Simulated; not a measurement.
# GdInPt: which magnetic order is lowest

A self-consistent run ends on one state, which hangs on the start. Several orders of GdInPt are therefore started and their energies compared.

Program: an electronic-structure code. Level of theory: PBEsol with U = 6 eV on Gd f; plane-wave spin-polarised DFT, collinear, default PAW files, self-consistent single point. Results are calculated unless marked as measured.

### 1. Starting point

The structure is hexagonal, space group P-62m (No. 189). Conventional cell: a = 8.238 Å, b = 8.238 Å, c = 4.308 Å, α = 90.00°, β = 90.00°, γ = 120.00°. Gd has 5 Pt at 3.30 to 3.36 Å and 6 In at 3.55 to 3.64 Å nearest. Nearest to In lie 4 Pt at 2.98 to 3.14 Å and 6 Gd at 3.55 to 3.64 Å and 2 In at 3.57 Å. Pt has 6 In at 2.98 Å and 3 Gd at 3.36 Å nearest. Nearest to Pt lie 3 In at 3.14 Å and 6 Gd at 3.30 Å. Farther neighbours are not listed.

### 2. Run 1 (ferro +++)

A self-consistent run from these starting moments shows which magnetic state they lead to.

All moments start parallel, the simplest order.

Input file input.yaml:

```yaml
crystal:
  lattice:
    - [8.2375079169, 0.0, 0.0]
    - [-4.1187539585, 7.1338911199, 0.0]
    - [0.0, 0.0, 4.308239]
  atoms:
    - { symbol: Gd, position: [0.592445, 0.592445, 0.5], spin: 7.0 }
    - { symbol: Gd, position: [0.0, 0.407555, 0.5], spin: 7.0 }
    - { symbol: Gd, position: [0.407555, 0.0, 0.5], spin: 7.0 }
    - { symbol: In, position: [0.250482, 0.250482, 0.0] }
    - { symbol: In, position: [0.0, 0.749518, 0.0] }
    - { symbol: In, position: [0.749518, 0.0, 0.0] }
    - { symbol: Pt, position: [0.0, 0.0, 0.5] }
    - { symbol: Pt, position: [0.33333333, 0.66666667, 0.0] }
    - { symbol: Pt, position: [0.66666667, 0.33333333, 0.0] }
magnetization:
  spin_polarized: true
kpoints:
  mp_grid: { grid: [6, 6, 10] }
hamiltonian:
  xc: pbesol
  hubbard:
    sites: [{ species: Gd, l: f, u_eff: 6.0 }]
    projectors: ortho-atomic
scf:
  occupations: { method: fermi_dirac, width: 0.1 }
  lower_state_search: "off"
checkpoint:
  write: ground.run
  compress: false
  write_wavefunctions: false
  write_every: 100000
output:
  write_density: true
  write_potential: true
  elf: true
  volumetric_format: npy
```

Command:

```bash
> dft run input.yaml --threads 8 --pin off --max-ram 16384MiB --backend cpu --events-out ev --progress --plain --runs-dir out
```

Numbers of over 12 decimals in the logs are rounded to 6 here.

Output:

```text
Engine: dft, aarch64-unknown-linux-gnu
Pseudopotentials: kind: paw
Pseudopotential: Gd, paw, valence charge 18, recommended cutoff 420 eV (normal), Gd.paw
Pseudopotential: In, paw, valence charge 13, recommended cutoff 420 eV (normal), In.paw
Pseudopotential: Pt, paw, valence charge 18, recommended cutoff 420 eV (normal), Pt.paw
Functional definition: PBEsol
  exchange = pbesol_x
  correlation = pbesol_c
Crystal: 9 atoms, lattice volume = 253.176 Å³
Basis set: ecut = 420 eV, 4989 PW (Γ)
Bands: 101, of which v1, the nominal top of the filled ones, is band 74 counted from 1 (73 counted from 0)
Symmetry: 12 space group operations
Space group: P-62m (ITA 189), of the structure as read, at distance tolerance 6.3e-5 Å
Magnetic group: BNS 189.221 (UNI 1451), of the structure as read, at distance tolerance 6.3e-5 Å
k-points: 42 of 360 (time reversal used)
Non-local potential: Gd, projectors of the file, l = 0: 3, l = 1: 2, l = 2: 2, l = 3: 3
Non-local potential: In, projectors of the file, l = 0: 2, l = 1: 2, l = 2: 2, l = 3: 2
Non-local potential: Pt, projectors of the file, l = 0: 3, l = 1: 2, l = 2: 2, l = 3: 1
PAW form: soft (Blöchl's): semilocal exchange-correlation on the pseudo side does not see the compensation charge
PAW frozen core: Gd, regenerated for the run's functional, and the local potential with it (the file was generated under x = pbe(κ = 0.804, μ = 0.219515), c = pbe(β = 0.066725))
PAW frozen core: In, regenerated for the run's functional, and the local potential with it (the file was generated under x = pbe(κ = 0.804, μ = 0.219515), c = pbe(β = 0.066725))
PAW frozen core: Pt, regenerated for the run's functional, and the local potential with it (the file was generated under x = pbe(κ = 0.804, μ = 0.219515), c = pbe(β = 0.066725))
PAW one-centre angular grid: Gd, 590 points (default); XC on 64 Gauss nodes
PAW one-centre angular grid: In, 590 points (default); XC on 64 Gauss nodes
PAW one-centre angular grid: Pt, 590 points (default); XC on 64 Gauss nodes
Initial density: superposition of atomic densities (chi_scale 0.1, normalization cell, long waves kept (reshape's long-wave potential 0.03 eV rms))
Starting moments: Σ|m| = 21 μB on 3 of 9 sites
Initial wavefunctions: pseudopotential atomic-orbital guess
Functional: x = pbesol(κ = 0.804, μ = 0.123457), c = pbesol(β = 0.046)
SCF iter   1: F=—  HF=-81442.346511 eV  |F-HF|=—  |Δ(HF+E_count)|=         —  Δρ=3.88e-1 (↑2.27e-1 ↓3.88e-1)  dr2=1.58e3  dr2_m=2.74e1  M=8.786 μB ∫|m|=9.308 μB  β_m=0.30  ethr=3.10e-3  ⟨swp⟩=6.0  Hψ=28346  notcnv=0  defer=3
preconditioner: auto → Kerker (q_TF=auto, 2.492 Å⁻¹)  [metal: Δε(μ)=0.001 eV  Ē_g=10.970 eV  σ=0.100 eV  W_gap=0.00  n_scr=68 (ndim 8)  ℏωp=25.2 eV  f_vac=0.000  D(μ)=43.72/eV (n_scr^D=756)]
spin=Collinear: Kerker preconditioning applied to the charge; magnetization (m = ρ↑ − ρ↓) channel mixes plain (no charge-response kernel on spin).
SCF iter   2: F=—  HF=-81591.179369 eV  |F-HF|=—  |Δ(HF+E_count)|=    1.49e2  Δρ=5.47e-1 (↑5.47e-1 ↓2.80e-1)  dr2=1.80e3  dr2_m=4.76e1  M=2.896 μB ∫|m|=3.133 μB  β_m=0.30  ethr=3.10e-3  ⟨swp⟩=12.4  Hψ=40412  notcnv=0  defer=592
SCF iter   3: F=—  HF=-81401.967342 eV  |F-HF|=—  |Δ(HF+E_count)|=    1.89e2  Δρ=2.61e-1 (↑2.01e-1 ↓2.61e-1)  dr2=1.77e1  dr2_m=1.23e2  M=22.145 μB ∫|m|=22.320 μB  β_m=1.00  ethr=3.10e-3  ⟨swp⟩=6.5  Hψ=29173  notcnv=0  defer=312
SCF iter   4: F=—  HF=-81381.392637 eV  |F-HF|=—  |Δ(HF+E_count)|=    2.06e1  Δρ=4.34e-2 (↑1.58e-2 ↓4.34e-2)  dr2=9.30e0  dr2_m=6.79e-1  M=22.387 μB ∫|m|=22.664 μB  β_m=1.00  ethr=3.10e-3  ⟨swp⟩=3.6  Hψ=19998  notcnv=0  defer=365
SCF iter   5: F=—  HF=-81397.824691 eV  |F-HF|=—  |Δ(HF+E_count)|=    1.64e1  Δρ=1.41e-2 (↑1.03e-2 ↓1.41e-2)  dr2=1.49e0  dr2_m=1.92e-2  M=22.302 μB ∫|m|=22.676 μB  β_m=0.30  ethr=3.10e-3  ⟨swp⟩=4.3  Hψ=18676  notcnv=0  defer=347
Mixer restart at iter 5: flushing history
spin-set hold released at iteration 5 (site moments contracting): the magnetisation degrees of freedom join the quasi-Newton model from the next iteration; the mixer history was flushed
SCF iter   6: F=—  HF=-81407.824534 eV  |F-HF|=—  |Δ(HF+E_count)|=    1.00e1  Δρ=8.28e-3 (↑6.87e-3 ↓8.28e-3)  dr2=6.74e-1  dr2_m=2.63e-3  M=22.262 μB ∫|m|=22.610 μB  β_m=0.65  ethr=1.01e-3  ⟨swp⟩=3.9  Hψ=17731  notcnv=0  defer=197
SCF iter   7: F=—  HF=-81416.398287 eV  |F-HF|=—  |Δ(HF+E_count)|=    8.57e0  Δρ=5.33e-3 (↑5.33e-3 ↓3.25e-3)  dr2=1.97e-1  dr2_m=1.16e-2  M=22.152 μB ∫|m|=22.491 μB  β_m=0.58  ethr=4.58e-4  ⟨swp⟩=4.3  Hψ=19360  notcnv=0  defer=194
SCF iter   8: F=—  HF=-81416.347974 eV  |F-HF|=—  |Δ(HF+E_count)|=   5.03e-2  Δρ=1.71e-3 (↑1.71e-3 ↓1.50e-3)  dr2=2.91e-2  dr2_m=2.16e-3  M=22.157 μB ∫|m|=22.493 μB  β_m=0.79  ethr=1.34e-4  ⟨swp⟩=2.5  Hψ=15648  notcnv=0  defer=217
SCF iter   9: F=—  HF=-81416.341401 eV  |F-HF|=—  |Δ(HF+E_count)|=   6.57e-3  Δρ=6.61e-4 (↑5.71e-4 ↓6.61e-4)  dr2=6.88e-3  dr2_m=1.06e-4  M=22.160 μB ∫|m|=22.498 μB  β_m=0.89  ethr=1.98e-5  ⟨swp⟩=2.3  Hψ=13899  notcnv=0  defer=215
SCF iter  10: F=—  HF=-81416.340962 eV  |F-HF|=—  |Δ(HF+E_count)|=   4.39e-4  Δρ=3.04e-4 (↑2.99e-4 ↓3.04e-4)  dr2=1.37e-3  dr2_m=7.58e-6  M=22.159 μB ∫|m|=22.500 μB  β_m=0.85  ethr=4.68e-6  ⟨swp⟩=2.3  Hψ=15735  notcnv=0  defer=213
SCF iter  11: F=—  HF=-81416.340714 eV  |F-HF|=—  |Δ(HF+E_count)|=   2.47e-4  Δρ=1.74e-4 (↑1.74e-4 ↓1.44e-4)  dr2=5.73e-4  dr2_m=1.77e-6  M=22.161 μB ∫|m|=22.501 μB  β_m=0.87  ethr=9.32e-7  ⟨swp⟩=2.0  Hψ=14321  notcnv=0  defer=213
SCF iter  12: F=—  HF=-81416.340657 eV  |F-HF|=—  |Δ(HF+E_count)|=   5.79e-5  Δρ=6.14e-5 (↑6.14e-5 ↓5.37e-5)  dr2=9.48e-5  dr2_m=3.36e-7  M=22.160 μB ∫|m|=22.501 μB  β_m=0.92  ethr=3.90e-7  ⟨swp⟩=1.1  Hψ=8339  notcnv=0  defer=213
SCF iter  13: F=—  HF=-81416.340883 eV  |F-HF|=—  |Δ(HF+E_count)|=   2.26e-4  Δρ=1.72e-5 (↑1.72e-5 ↓1.68e-5)  dr2=8.37e-6  dr2_m=1.06e-8  M=22.160 μB ∫|m|=22.500 μB  β_m=0.85  ethr=6.45e-8  ⟨swp⟩=2.1  Hψ=11073  notcnv=0  defer=210
SCF iter  14: F=—  HF=-81416.340882 eV  |F-HF|=—  |Δ(HF+E_count)|=   8.95e-7  Δρ=7.74e-6 (↑7.74e-6 ↓6.01e-6)  dr2=8.75e-7  dr2_m=2.03e-8  M=22.160 μB ∫|m|=22.500 μB  β_m=0.75  ethr=5.69e-9  ⟨swp⟩=2.3  Hψ=12298  notcnv=0  defer=210
SCF iter  15: F=-81416.340882 eV  HF=-81416.340882 eV  |F-HF|=1.24e-8  |Δ(HF+E_count)|=   1.78e-7  Δρ=1.72e-6 (↑1.70e-6 ↓1.72e-6)  dr2=4.77e-8  dr2_m=3.76e-10  M=22.159 μB ∫|m|=22.500 μB  ethr=6.80e-11  ⟨swp⟩=11.2  Hψ=38044  notcnv=0
SCF 1 converged in 15 iterations: F = -81416.340882 eV  dr2 = 4.77e-8
  greatest PAW one-centre occupation: 1.000 electrons in one spin orbital (limit 2), on the Pt atom at site 8 (counted from 0), in its partial waves of l = 0
SCF converged after 15 iterations
Magnetization: 22.1595 μB (84.5797 up, 62.4203 down)
Absolute magnetization: 22.4944 μB (∫|ρ↑−ρ↓|, with the PAW one-centre terms)
Spin contamination: 0.1041 ħ² per cell (⟨S²⟩ above its minimum at these occupations)
Per-site moments (μB) at R_I (Å): [(7.171180, 1.360303), (7.171180, 1.360303), (7.171180, 1.360303), (0.00548067, 1.230442), (0.00548067, 1.230442), (0.00548067, 1.230442), (-0.018066, 1.230442), (-0.050278, 1.296550), (-0.050278, 1.296550)]
Free energy (F): -81416.340882 eV
Harris-Foulkes:  -81416.340882 eV  (|F-HF|=1.24e-8)
Internal energy: -81416.135625 eV  (E = F + TS)
E sigma→0 (E₀):  -81416.238254 eV
Entropy (-TS):   -0.205257 eV (-22.806 meV/atom)
Fermi energy:    11.479004 eV
--- Per-component energies (eV) ---
  E_band       = -1247.293284
  E_kinetic    = 3823.582397
  E_local      = -16497.937577  (includes V_loc(G=0)·N_el)
  E_nonlocal   = 2579.499534
  E_hartree    = 6475.844308
  E_xc         = -2103.660199
  E_vxc        = -1946.829254  (∫ρ·V_xc dr)
  E_hubbard    = 0.237856  (on-site DFT+U / exact-exchange correction)
  E_vhub       = -62.622452  (the Hubbard potential's part of the band-sum identity)
  E_paw        = -59236.985225  (= ΣΔE_a)
  E_vpaw       = -2094.667131  (= ΣTr[D̂ρ^β])
  E_aug_tail   = 0.000656  (compensation charges beyond the density's cutoff)
  E_ewald      = -16460.269537
  E_core_change = 3.552163  (= ΣΔE_core)
  E_smearing   = -0.205257  (= −TS)
  E_closure    = 0.000000  (closes the sum)
  Σ components = -81416.340882   (vs F -81416.340882, Δ=0.00e0)
--- Band table (eV; the first three rows and the last of 84) ---
  k-point 0 ↑: bands = [... 70 lower, 8.7425, 8.7425, 8.7978, 9.0468, 9.0468, 9.1006, 9.2914, 9.2914, ... 23 higher]
  k-point 1 ↑: bands = [... 70 lower, 8.7593, 8.7593, 8.7764, 9.0587, 9.0587, 9.0886, 9.2309, 9.2309, ... 23 higher]
  k-point 2 ↑: bands = [... 70 lower, 8.7498, 8.8512, 8.8512, 9.0569, 9.0569, 9.1108, 9.1472, 9.1472, ... 23 higher]
  k-point 41 ↓: bands = [... 70 lower, 13.7074, 13.7074, 13.7164, 13.7164, 13.7200, 13.7275, 13.7275, 13.7499, ... 23 higher]
Occupation matrices written to <dir>
```

It took 1.9 min on 8 threads of Arm Neoverse N1, shared host; peak memory 2.5 GiB; 15 min of CPU time.

In the SCF lines HF is the Harris–Foulkes energy and dr2 the Hartree energy of the density residual, in eV; the loop may stop once dr2 is under the threshold and the program's other checks hold. Hψ counts applications of the Hamiltonian.

Site moment by atom:

| atom | site moment (μB) |
| --- | --- |
| Gd1 | 7.17 |
| Gd2 | 7.17 |
| Gd3 | 7.17 |
| In4 | 0.01 |
| In5 | 0.01 |
| In6 | 0.01 |
| Pt7 | -0.02 |
| Pt8 | -0.05 |
| Pt9 | -0.05 |

The run ends ferromagnetic, with moments up to 7.17 μB.

Spin density in the ac plane at fractional y = 0.000, with atoms of Gd and In and Pt within 0.2 Å of it.

Ten even steps from '0' (0 e/Å³) to '9' (13 e/Å³), each cell a mean:
```
00000000000000000000000
00000000000000000000000
00000000000000000000000
00000000000000000000000
00000000142000000000000
00000000496100000000000
00000000374000000000000
00000000010000000000000
00000000000000000000000
00000000000000000000000
00000000000000000000000
00000000000000000000000
```
Columns run along a (8.2 Å), rows up along c (4.3 Å). Atoms in or near the plane, at fractional coordinates: Gd at (0.41, 0.50), In at (0.75, 0.00), Pt at (0.00, 0.50).

Valence density in the ac plane at fractional y = 0.000, with atoms of Gd and In and Pt within 0.2 Å of it. It is the smooth field of the valence electrons, not physical close to the nuclei.

Values in e/Å³, 7 rows by 16 columns, each cell a mean:
```
 0  0  0  0  0  0  0  0  0  0  1  4  6  2  0  0
 1  0  0  0  0  0  1  0  0  0  0  0  1  0  0  1
 6  2  0  0  0  2  6  4  1  0  0  0  0  0  1  5
10  4  0  0  0  4 11  8  1  0  0  0  0  0  2  8
 3  1  0  0  0  1  3  2  0  0  0  0  0  0  1  3
 0  0  0  0  0  0  0  0  0  0  0  1  1  1  0  0
 0  0  0  0  0  0  0  0  0  0  1  6  8  2  0  0
```
Columns run along a (8.2 Å), rows up along c (4.3 Å). Atoms in or near the plane, at fractional coordinates: Gd at (0.41, 0.50), In at (0.75, 0.00), Pt at (0.00, 0.50).

ELF in the ac plane at fractional y = 0.000, with atoms of Gd and In and Pt within 0.2 Å of it. It is the smooth field of the valence electrons, not physical close to the nuclei.

Ten even steps from '_' (0.00) to '@' (0.83), each cell a mean:
```
::::::::::::::........::------::______::::::::
::------::::..________..::------::::::::::----
----------::__..::--::....::------::::::------
**==------::..==##%%%%++....::------------==++
##**======::::##@@@@@@@@==....::----------++##
%%##++====::--@@%%--##@@**....::::------==##%%
%%##++====::--%%@@##%%@@++....::----------**##
##++======::..**@@@@@@##::..::------------==**
==--------::__::==**++::....------::::------==
----------::..__......__..--------::::::------
::::::::::::....__......::------..__..::::::::
..::::::::::::......::::----::::______::::::..
```
Columns run along a (8.2 Å), rows up along c (4.3 Å). Atoms in or near the plane, at fractional coordinates: Gd at (0.41, 0.50), In at (0.75, 0.00), Pt at (0.00, 0.50).

### 3. Start 2: antiferro q=(0,0,1/2) +−+−−+

Wavevectors q are in fractions of the reciprocal vectors of the first cell as typed.

Opposed moments come next; the k mesh has the same density, so that energies compare.

This order needs a doubled cell of 18 atoms.

input.yaml, the sections that differ from step 2:

```yaml
crystal:
  lattice:
    - [8.2375079169, 0.0, 0.0]
    - [-4.1187539585, 7.1338911199, 0.0]
    - [0.0, 0.0, 8.616478]
  atoms:
    - { symbol: Gd, position: [0.592445, 0.592445, 0.25], spin: 7.0 }
    - { symbol: Gd, position: [0.592445, 0.592445, 0.75], spin: -7.0 }
    - { symbol: Gd, position: [0.0, 0.407555, 0.25], spin: 7.0 }
    - { symbol: Gd, position: [0.0, 0.407555, 0.75], spin: -7.0 }
    - { symbol: Gd, position: [0.407555, 0.0, 0.25], spin: -7.0 }
    - { symbol: Gd, position: [0.407555, 0.0, 0.75], spin: 7.0 }
    - { symbol: In, position: [0.250482, 0.250482, 0.0] }
    - { symbol: In, position: [0.250482, 0.250482, 0.5] }
    - { symbol: In, position: [0.0, 0.749518, 0.0] }
    - { symbol: In, position: [0.0, 0.749518, 0.5] }
    - { symbol: In, position: [0.749518, 0.0, 0.0] }
    - { symbol: In, position: [0.749518, 0.0, 0.5] }
    - { symbol: Pt, position: [0.0, 0.0, 0.25] }
    - { symbol: Pt, position: [0.0, 0.0, 0.75] }
    - { symbol: Pt, position: [0.33333333, 0.66666667, 0.0] }
    - { symbol: Pt, position: [0.33333333, 0.66666667, 0.5] }
    - { symbol: Pt, position: [0.66666667, 0.33333333, 0.0] }
    - { symbol: Pt, position: [0.66666667, 0.33333333, 0.5] }
kpoints:
  mp_grid: { grid: [6, 6, 5] }
# magnetization, hamiltonian, scf, checkpoint: as in step 2
# output: removed
```

Output:

```text
[...]
Crystal: 18 atoms, lattice volume = 506.352 Å³
Basis set: ecut = 420 eV, 9911 PW (Γ)
Bands: 202, of which v1, the nominal top of the filled ones, is band 147 counted from 1 (146 counted from 0)
Symmetry: 4 space group operations
[...]
k-points: 39 of 180 (time reversal used)
[...]
Starting moments: Σ|m| = 42 μB on 6 of 18 sites
Starting magnetic order: antiferromagnet; a translation exchanges its spin sublattices: spin-degenerate at every k-point
[...]
SCF iter   1: F=—  HF=-162885.231479 eV  |F-HF|=—  |Δ(HF+E_count)|=         —  Δρ=3.18e-1 (↑3.18e-1 ↓3.18e-1)  dr2=3.17e3  dr2_m=5.41e1  M=0.000 μB ∫|m|=18.660 μB  β_m=0.30  ethr=3.10e-3  ⟨swp⟩=5.3  Hψ=25340  notcnv=0  defer=249
[...]
SCF iter  16: F=-162832.631614 eV  HF=-162832.631614 eV  |F-HF|=7.42e-9  |Δ(HF+E_count)|=   2.39e-8  Δρ=5.83e-7 (↑5.83e-7 ↓5.83e-7)  dr2=1.17e-8  dr2_m=1.75e-10  M=0.000 μB ∫|m|=44.079 μB  ethr=3.40e-11  ⟨swp⟩=3.0  Hψ=14350  notcnv=0
SCF 1 converged in 16 iterations: F = -162832.631614 eV  dr2 = 1.17e-8
[...]
SCF converged after 16 iterations
Magnetization: 0.0000 μB (147.0000 up, 147.0000 down)
Absolute magnetization: 44.0846 μB (∫|ρ↑−ρ↓|, with the PAW one-centre terms)
[...]
Per-site moments (μB) at R_I (Å): [(7.137389, 1.360303), (-7.137389, 1.360303), (7.137389, 1.360303), (-7.137389, 1.360303), (-7.151856, 1.360303), (7.151856, 1.360303), (1.165385856194463e-16, 1.230442), (-5.872308383366021e-17, 1.230442), (-7.352256461511712e-17, 1.230442), (-1.4542543840162395e-16, 1.230442), (2.5931176863889894e-16, 1.230442), (-4.2308282098569437e-16, 1.230442), (-0.00738594, 1.230442), (0.00738594, 1.230442), (7.000606984973821e-18, 1.296550), (2.0683877255299947e-16, 1.296550), (-3.848177523549512e-16, 1.296550), (4.2998383534413745e-16, 1.296550)]
Free energy (F): -162832.631614 eV
[...]
Internal energy: -162832.179568 eV  (E = F + TS)
E sigma→0 (E₀):  -162832.405591 eV
Entropy (-TS):   -0.452046 eV (-25.114 meV/atom)
Fermi energy:    11.474928 eV
[...]
Occupation matrices written to <dir>
```

Run time: 4.9 min. Hardware: 8 threads; peak memory 8.3 GiB; 38 min of CPU time.

Site moment by atom:

| atom | site moment (μB) |
| --- | --- |
| Gd1 | 7.14 |
| Gd2 | -7.14 |
| Gd3 | 7.14 |
| Gd4 | -7.14 |
| Gd5 | -7.15 |
| Gd6 | 7.15 |
| In7 | 0.00 |
| In8 | 0.00 |
| In9 | 0.00 |
| In10 | 0.00 |
| In11 | 0.00 |
| In12 | 0.00 |
| Pt13 | -0.01 |
| Pt14 | 0.01 |
| Pt15 | 0.00 |
| Pt16 | 0.00 |
| Pt17 | 0.00 |
| Pt18 | 0.00 |

The run ends antiferromagnetic, with moments up to 7.15 μB, 2.79 meV an atom above the first run in free energy.

### 4. Order 3, typed as antiferro q=(0,1/2,0) +−+−+−

A self-consistent run from these starting moments shows which magnetic state they lead to.

The cell is doubled to 18 atoms to hold this order.

This run holds the same structure in another cell (b 8.238 → 16.475 Å, c 8.616 → 4.308 Å).

input.yaml, the sections that differ from step 3:

```yaml
crystal:
  lattice:
    - [8.2375079169, 0.0, 0.0]
    - [-8.237507917, 14.2677822398, 0.0]
    - [0.0, 0.0, 4.308239]
  atoms:
    - { symbol: Gd, position: [0.592445, 0.2962225, 0.5], spin: 7.0 }
    - { symbol: Gd, position: [0.592445, 0.7962225, 0.5], spin: -7.0 }
    - { symbol: Gd, position: [0.0, 0.2037775, 0.5], spin: 7.0 }
    - { symbol: Gd, position: [0.0, 0.7037775, 0.5], spin: -7.0 }
    - { symbol: Gd, position: [0.407555, 0.0, 0.5], spin: 7.0 }
    - { symbol: Gd, position: [0.407555, 0.5, 0.5], spin: -7.0 }
    - { symbol: In, position: [0.250482, 0.125241, 0.0] }
    - { symbol: In, position: [0.250482, 0.625241, 0.0] }
    - { symbol: In, position: [0.0, 0.374759, 0.0] }
    - { symbol: In, position: [0.0, 0.874759, 0.0] }
    - { symbol: In, position: [0.749518, 0.0, 0.0] }
    - { symbol: In, position: [0.749518, 0.5, 0.0] }
    - { symbol: Pt, position: [0.0, 0.0, 0.5] }
    - { symbol: Pt, position: [0.0, 0.5, 0.5] }
    - { symbol: Pt, position: [0.33333333, 0.333333335, 0.0] }
    - { symbol: Pt, position: [0.33333333, 0.833333335, 0.0] }
    - { symbol: Pt, position: [0.66666667, 0.166666665, 0.0] }
    - { symbol: Pt, position: [0.66666667, 0.666666665, 0.0] }
kpoints:
  mp_grid: { grid: [6, 3, 10] }
# magnetization, hamiltonian, scf, checkpoint: as in step 3
```

Output:

```text
[...]
Crystal: 18 atoms, lattice volume = 506.352 Å³
Basis set: ecut = 420 eV, 9939 PW (Γ)
Bands: 202, of which v1, the nominal top of the filled ones, is band 147 counted from 1 (146 counted from 0)
Symmetry: 2 space group operations
[...]
k-points: 60 of 180 (time reversal used)
[...]
Starting moments: Σ|m| = 42 μB on 6 of 18 sites
[...]
Free energy (F): -162832.631605 eV
[...]
Internal energy: -162832.190099 eV  (E = F + TS)
E sigma→0 (E₀):  -162832.410852 eV
Entropy (-TS):   -0.441506 eV (-24.528 meV/atom)
Fermi energy:    11.478410 eV
[...]
Occupation matrices written to <dir>
[key lines of the parts left out:]
SCF converged after 17 iterations
Magnetization: 0.0000 μB (147.0000 up, 147.0000 down)
```

Elapsed: 8.3 min, on 8 threads; peak memory 10 GiB; 66 min of CPU time.

Site moment by atom:

| atom | site moment (μB) |
| --- | --- |
| Gd1 | 7.15 |
| Gd2 | -7.15 |
| Gd3 | 7.15 |
| Gd4 | -7.15 |
| Gd5 | 7.13 |
| Gd6 | -7.13 |
| In7 | 0.00 |
| In8 | 0.00 |
| In9 | 0.00 |
| In10 | 0.00 |
| In11 | 0.00 |
| In12 | 0.00 |
| Pt13 | -0.01 |
| Pt14 | 0.01 |
| Pt15 | -0.02 |
| Pt16 | 0.02 |
| Pt17 | -0.05 |
| Pt18 | 0.05 |

The run ends antiferromagnetic, with moments up to 7.15 μB, 2.79 meV an atom above the first run in free energy.

(Part 1 of 2 ends here.)

[Logs and program files are shortened in this print: banners, set-up blocks, solver, clock and traceback lines can be left out without a mark of their own.]

[Logs are printed without paths, hosts, clocks, repeated set-up lines and the standing remarks that a program may print on its own settings, such as how far it seeks lower states.]

[Hosts, paths, dates, database ids (printed as entryN), source tags and the programs' standing remarks are cut or masked in the printed files.]

[Where a cell is said to come from a database of computed structures, the database is the Materials Project.]
